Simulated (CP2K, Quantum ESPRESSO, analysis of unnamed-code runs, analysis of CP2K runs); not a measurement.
# SiO2 (P3_121):H_i (8-fold void), a ladder of methods on one cell (CP2K), part 3 of 3

We place the charge-transition levels of H_i (8-fold void) in SiO2 (P3_121) with atom-centred orbitals, then repeat the energies at other levels of method to see what holds. Model: a cell of 72 host atoms with 1 H put in.

CP2K 2026.2; CP2K Gaussian and plane waves DFT, PBEsol, SR-DZVP basis, GTH potentials; charged supercells in a uniform background, point-charge correction with alignment at far sites; the defect is named by its starting site, which the atom put in leaves on relaxing, at some charges or all; energies and band edges count from a defect-free reference that was run again at each level.

So far. Step 3 (Relaxing each charge state): At charge −1 and +1 the atom put in ends up to 1.37 Å from where it was put, so the defect's name tells the start alone. Step 4 (Corrections and levels): So at this level: (+1/0) at 4.63 eV (5.04 without the correction) and (0/−1) at 2.92 eV (2.55 without the correction), in a gap of 6.62 eV. Charge 0 is not the lowest at any Fermi level, so the levels next to it are not crossed: the charge changes at (+1/−1), 3.77 eV.

## (5) CP2K, HSE06, UZH-DZVP, ADMM, Γ

Level of this step: CP2K Gaussian and plane waves DFT, HSE06, UZH-DZVP basis, GTH potentials, ADMM dz; single point of a defect supercell at fixed charge in a uniform background (CP2K).

PBEsol makes the gap too small and spreads bound carriers. HSE06 mixes in exact exchange, which the auxiliary density matrix method (ADMM) makes affordable here, with the basis and potentials made for hybrids (UZH-DZVP); a short PBE run supplies the starting orbitals and screens the integrals. The structures are kept, so only the electrons respond.

The input, defect.inp:

```
&GLOBAL
  PROJECT defect
  RUN_TYPE ENERGY
  PRINT_LEVEL LOW
&END GLOBAL
&FORCE_EVAL
  METHOD QS
  &DFT
    BASIS_SET_FILE_NAME BASIS_MOLOPT_UZH
    BASIS_SET_FILE_NAME BASIS_ADMM_UZH
    POTENTIAL_FILE_NAME POTENTIAL_UZH
    CHARGE 1
    &AUXILIARY_DENSITY_MATRIX_METHOD
      ADMM_TYPE ADMM2
      EXCH_CORRECTION_FUNC PBEX
    &END AUXILIARY_DENSITY_MATRIX_METHOD
    WFN_RESTART_FILE_NAME start-RESTART.wfn
    &MGRID
      CUTOFF 500
      REL_CUTOFF 45
      NGRIDS 5
    &END MGRID
    &QS
      METHOD GPW
      MIN_PAIR_LIST_RADIUS -1
      EPS_DEFAULT 1.0E-10
    &END QS
    &SCF
      SCF_GUESS RESTART
      EPS_SCF 1.0E-6
      MAX_SCF 16
      &OT ON
        MINIMIZER DIIS
        PRECONDITIONER FULL_SINGLE_INVERSE
        ENERGY_GAP 0.001
      &END OT
      &OUTER_SCF ON
        EPS_SCF 1.0E-6
        MAX_SCF 12
      &END OUTER_SCF
    &END SCF
    &XC
      &XC_FUNCTIONAL
        &HYB_GGA_XC_HSE06
        &END HYB_GGA_XC_HSE06
      &END XC_FUNCTIONAL
      &HF
        FRACTION 0.25
        &SCREENING
          EPS_SCHWARZ 1.0E-6
          SCREEN_ON_INITIAL_P T
        &END SCREENING
        &MEMORY
          MAX_MEMORY 1265
        &END MEMORY
        &INTERACTION_POTENTIAL
          POTENTIAL_TYPE SHORTRANGE
          OMEGA 0.11
        &END INTERACTION_POTENTIAL
      &END HF
    &END XC
    &PRINT
      &MULLIKEN ON
        &EACH
          QS_SCF 0
          GEO_OPT 0
          CELL_OPT 0
          MD 0
        &END EACH
        ADD_LAST NUMERIC
      &END MULLIKEN
      &MO_CUBES ON
        NHOMO 8
        NLUMO 5
        WRITE_CUBE F
        &EACH
          QS_SCF 0
          GEO_OPT 0
          CELL_OPT 0
          MD 0
        &END EACH
        ADD_LAST NUMERIC
      &END MO_CUBES
      &E_DENSITY_CUBE ON
        STRIDE 2 2 2
        &EACH
          QS_SCF 0
          GEO_OPT 0
          CELL_OPT 0
          MD 0
        &END EACH
        ADD_LAST NUMERIC
      &END E_DENSITY_CUBE
      &V_HARTREE_CUBE ON
        STRIDE 2 2 2
        &EACH
          QS_SCF 0
          GEO_OPT 0
          CELL_OPT 0
          MD 0
        &END EACH
        ADD_LAST NUMERIC
      &END V_HARTREE_CUBE
    &END PRINT
  &END DFT
  &SUBSYS
    &CELL
      A 9.8299324000 0.0000000000 0.0000000000
      B 0.0000000000 8.5129712000 0.0000000000
      C 0.0000000000 0.0000000000 10.8626022000
      PERIODIC XYZ
    &END CELL
    &COORD
      Si  1.3923050000 2.2730150000 0.0163380000
      Si  3.7950130000 6.5406640000 0.0085390000
[... 10 atom lines left out ...]
      O   1.3802960000 1.1947220000 1.2318790000
[... 11 atom lines left out ...]
      O   0.3682770000 1.7037780000 9.7100860000
[... 20 atom lines left out ...]
      O   8.1579580000 7.9373810000 0.6161510000
[... 1 atom line left out ...]
      O   8.7404630000 2.9755140000 2.2387150000
[... 23 atom lines left out ...]
      O   7.7713370000 2.4091540000 10.4369940000
      H   8.2939070000 2.5739800000 0.4258110000
    &END COORD
    &KIND Si
      BASIS_SET DZVP-MOLOPT-PBE0-GTH-q4
      POTENTIAL GTH-PBE0-q4
      BASIS_SET AUX_FIT admm-dz-q4
    &END KIND
    &KIND O
      BASIS_SET DZVP-MOLOPT-PBE0-GTH-q6
      POTENTIAL GTH-PBE0-q6
      BASIS_SET AUX_FIT admm-dz-q6
    &END KIND
    &KIND H
      BASIS_SET DZVP-MOLOPT-PBE0-GTH-q1
      POTENTIAL GTH-PBE0-q1
      BASIS_SET AUX_FIT admm-dz-q1
    &END KIND
    &PRINT
      &ATOMIC_COORDINATES ON
      &END ATOMIC_COORDINATES
      &CELL ON
      &END CELL
    &END PRINT
  &END SUBSYS
  &PRINT
    &FORCES ON
    &END FORCES
  &END PRINT
&END FORCE_EVAL
```

The input, start.inp:

```
&GLOBAL
  PROJECT start
  RUN_TYPE ENERGY
  PRINT_LEVEL LOW
&END GLOBAL
&FORCE_EVAL
  METHOD QS
  &DFT
    BASIS_SET_FILE_NAME BASIS_MOLOPT_UZH
    BASIS_SET_FILE_NAME BASIS_ADMM_UZH
    POTENTIAL_FILE_NAME POTENTIAL_UZH
    CHARGE 1
    &MGRID
      CUTOFF 500
      REL_CUTOFF 45
      NGRIDS 5
    &END MGRID
    &QS
      METHOD GPW
      EPS_DEFAULT 1.0E-10
    &END QS
    &SCF
      SCF_GUESS ATOMIC
      EPS_SCF 1.0E-4
      MAX_SCF 16
      &OT ON
        MINIMIZER DIIS
        PRECONDITIONER FULL_ALL
        ENERGY_GAP 0.001
      &END OT
      &OUTER_SCF ON
        EPS_SCF 1.0E-4
        MAX_SCF 12
      &END OUTER_SCF
    &END SCF
    &XC
      &XC_FUNCTIONAL PBE
      &END XC_FUNCTIONAL
    &END XC
    &PRINT
      &MULLIKEN ON
        &EACH
          QS_SCF 0
          GEO_OPT 0
          CELL_OPT 0
          MD 0
        &END EACH
        ADD_LAST NUMERIC
      &END MULLIKEN
      &MO_CUBES ON
        NHOMO 8
        NLUMO 5
        WRITE_CUBE F
        &EACH
          QS_SCF 0
          GEO_OPT 0
          CELL_OPT 0
          MD 0
        &END EACH
        ADD_LAST NUMERIC
      &END MO_CUBES
    &END PRINT
  &END DFT
  &SUBSYS
    &CELL
      A 9.8299324000 0.0000000000 0.0000000000
      B 0.0000000000 8.5129712000 0.0000000000
      C 0.0000000000 0.0000000000 10.8626022000
      PERIODIC XYZ
    &END CELL
    &COORD
      Si  1.3923050000 2.2730150000 0.0163380000
      Si  3.7950130000 6.5406640000 0.0085390000
[... 10 atom lines left out ...]
      O   1.3802960000 1.1947220000 1.2318790000
[... 11 atom lines left out ...]
      O   0.3682770000 1.7037780000 9.7100860000
[... 20 atom lines left out ...]
      O   8.1579580000 7.9373810000 0.6161510000
[... 1 atom line left out ...]
      O   8.7404630000 2.9755140000 2.2387150000
[... 23 atom lines left out ...]
      O   7.7713370000 2.4091540000 10.4369940000
      H   8.2939070000 2.5739800000 0.4258110000
    &END COORD
    &KIND Si
      BASIS_SET DZVP-MOLOPT-PBE0-GTH-q4
      POTENTIAL GTH-PBE0-q4
    &END KIND
    &KIND O
      BASIS_SET DZVP-MOLOPT-PBE0-GTH-q6
      POTENTIAL GTH-PBE0-q6
    &END KIND
    &KIND H
      BASIS_SET DZVP-MOLOPT-PBE0-GTH-q1
      POTENTIAL GTH-PBE0-q1
    &END KIND
    &PRINT
      &ATOMIC_COORDINATES ON
      &END ATOMIC_COORDINATES
      &CELL ON
      &END CELL
    &END PRINT
  &END SUBSYS
  &PRINT
    &FORCES ON
    &END FORCES
  &END PRINT
&END FORCE_EVAL
```

Command:

```bash
$ OMP_NUM_THREADS=1 cp2k.psmp -i start.inp -o start.out
$ OMP_NUM_THREADS=1 cp2k.psmp -i defect.inp -o defect.out
```

Numbers of over 12 decimals in the logs are rounded to 6 here.

Output:

```text
CP2K| version string:                                       CP2K version 2026.2
 CP2K| Input file name                                                defect.inp

[...]
GLOBAL| Basis set file name                                    BASIS_MOLOPT_UZH
 GLOBAL| Potential file name                                       POTENTIAL_UZH
[...]
GLOBAL| Project name                                                     defect
 GLOBAL| Run type                                                         ENERGY
[...]
GLOBAL| Total number of message passing processes                             1
 GLOBAL| Number of threads for this process                                    1
[...]
CELL| Volume [angstrom^3]:                                           909.003532
 CELL| Vector a [angstrom]:       9.830     0.000     0.000   |a| =     9.829932
 CELL| Vector b [angstrom]:       0.000     8.513     0.000   |b| =     8.512971
 CELL| Vector c [angstrom]:       0.000     0.000    10.863   |c| =    10.862602
 CELL| Angle (b,c), alpha [degree]:                                    90.000000
 CELL| Angle (a,c), beta  [degree]:                                    90.000000
 CELL| Angle (a,b), gamma [degree]:                                    90.000000
 CELL| Numerically orthorhombic:                                             YES
 CELL| Periodicity                                                           XYZ

[...]
TOTAL NUMBERS AND MAXIMUM NUMBERS

  Total number of            - Atomic kinds:                                   3
                             - Atoms:                                         73
                             - Shell sets:                                    73
[...]
Hartree-Fock Exchange energy:                               -36.958355

  Total energy:                                              -868.181337

  outer SCF iter =    1 RMS gradient =   0.61E-06 energy =       -868.1813365061
  outer SCF loop converged in   1 iterations or    9 steps

 The electron density is written in Cube    file format to the file:

 defect-ELECTRON_DENSITY-1_0.cube

 !-----------------------------------------------------------------------------!
                     Mulliken Population Analysis

 #  Atom  Element  Kind  Atomic population                           Net charge
       1     Si       1          2.670728                              1.329272
       2     Si       1          2.655438                              1.344562
       3     Si       1          2.653815                              1.346185
[...]
72     O        2          6.540273                             -0.540273
      73     H        3          0.738609                              0.261391
 # Total charge                            384.000000                  1.000000

 !-----------------------------------------------------------------------------!

  Eigenvalues of the occupied subspace spin            1
 ---------------------------------------------
      -0.81241766     -0.76173227     -0.75267268     -0.74881139
      -0.74777246     -0.74273716     -0.74215297     -0.74085079
      -0.74010131     -0.73881438     -0.73181110     -0.72932697
[...]
0.01417813      0.01464319      0.01534030      0.01632777
 Fermi Energy [eV] :    0.444301

  Using OT eigensolver for additional unoccupied orbitals spin            1
  Lowest Eigenvalues of the unoccupied subspace spin            1
 -----------------------------------------------------
 OT| Eigensolver reached convergence in 95 iterations
       0.29855714      0.35337682      0.36327575      0.36733819
       0.37262907

 HOMO - LUMO gap [eV] :    7.679852

 ENERGY| Total FORCE_EVAL ( QS ) energy [hartree]           -868.181337
```

By state, in eV; the first energy still holds the atoms taken out or put in:

```
charge  moment (μB)  energy over the host, electrons at the valence top  point-charge term  potential shift at far sites  its spread  correction
    −1            0                                              -9.192              0.449                         0.077       0.140       0.372
     0            1                                             -13.068              0.000                             -           -       0.000
    +1            0                                             -18.828              0.449                        -0.031       0.095       0.417
```

Against the first level the gap goes from 6.62 to 7.93 eV, and the level that moves most, (0/−1), from 2.92 to 4.25 eV; counted from the conduction bottom it moves by 0.02 eV, so it follows the conduction band more closely, by this count alone (no common zero is set between the two levels of method). Charge 0 is not the lowest at any Fermi level, so the levels next to it are not crossed: the charge changes at (+1/−1), 4.79 eV.

## (6) Side by side

Gap and levels in eV, each above its own valence top:

```
               level of method   gap  (+1/0)  (0/−1)           runs
      CP2K, PBEsol, SR-DZVP, Γ  6.62    4.63    2.92    relaxations
CP2K, HSE06, UZH-DZVP, ADMM, Γ  7.93    5.34    4.25  single points
```

Formation energies in eV with the Fermi level at the valence top and the elements as references, each run at its own level:

```
               level of method     +1     0    −1
      CP2K, PBEsol, SR-DZVP, Γ  -1.80  2.83  5.75
CP2K, HSE06, UZH-DZVP, ADMM, Γ  -2.53  2.81  7.06
```

## (7) Summary of results

```
gap of the host (CP2K, PBEsol)                         : 6.62 eV
gap with HSE06                                         : 7.93 eV
level (plus 1/minus 1), CP2K, PBEsol, SR-DZVP, Γ       : 3.77 eV above the valence top
level (plus 1/minus 1), CP2K, HSE06, UZH-DZVP, ADMM, Γ : 4.79 eV above the valence top
```

**Reading.** At the level trusted most (CP2K, HSE06, UZH-DZVP, ADMM, Γ) the charge changes at 4.79 eV (+1/−1) above the valence top, in a gap of 7.93 eV. HSE06, with its own basis and potentials, opens the gap by 1.31 eV, and the levels move by 0.71 to 1.33 eV against the valence top (levels between neighbouring charges, crossed or not); a relaxation under the hybrid, not done here, would move them further. CP2K warns that the screened exchange reaches further than half the cell and that total energies may suffer; neither this nor the small auxiliary basis was tested against a larger cell or plane waves, so the hybrid's gap and levels are rough. The formation energy turns negative for some Fermi levels (O-rich), which would push the Fermi level away from there. The formation energy turns negative for some Fermi levels (Si-rich), which would push the Fermi level away from there. Only the charges −1, 0 and +1 were placed; others may be stable too. With its standard share of exact exchange, a screened hybrid still makes the gap of so wide-gap an insulator too small, which bears on the distance of the levels from both edges. What this leaves open: sampling at the zone centre alone can move energies of charged and open-shell states by tenths of an eV or more in cells of this size; the images are only 8.5 Å apart; where a gas molecule sets a chemical potential or the host's formation energy, its binding is uncorrected.

[Logs are printed without paths, hosts, clocks, repeated set-up lines and the standing remarks that a program may print on its own settings, such as how far it seeks lower states.]

[Hosts, paths, dates, database ids (printed as entryN), source tags and the programs' standing remarks are cut or masked in the printed files.]

[For some hosts the program warned that the k-mesh of the response run may be too coarse for force constants and the static dielectric constant; such warnings are not shown here.]

[Charge tables in the logs are Mulliken or Hirshfeld populations, whose sizes and signs can differ; where basis functions stand at a vacancy, SIESTA counts their charge against the missing atom's valence.]

[In relaxation paths of CP2K, step 0 can be the structure after the first move, since the trajectory file begins there, and the last row can be the final structure solved once more.]

[This study's Quantum ESPRESSO runs used version 7.5.]
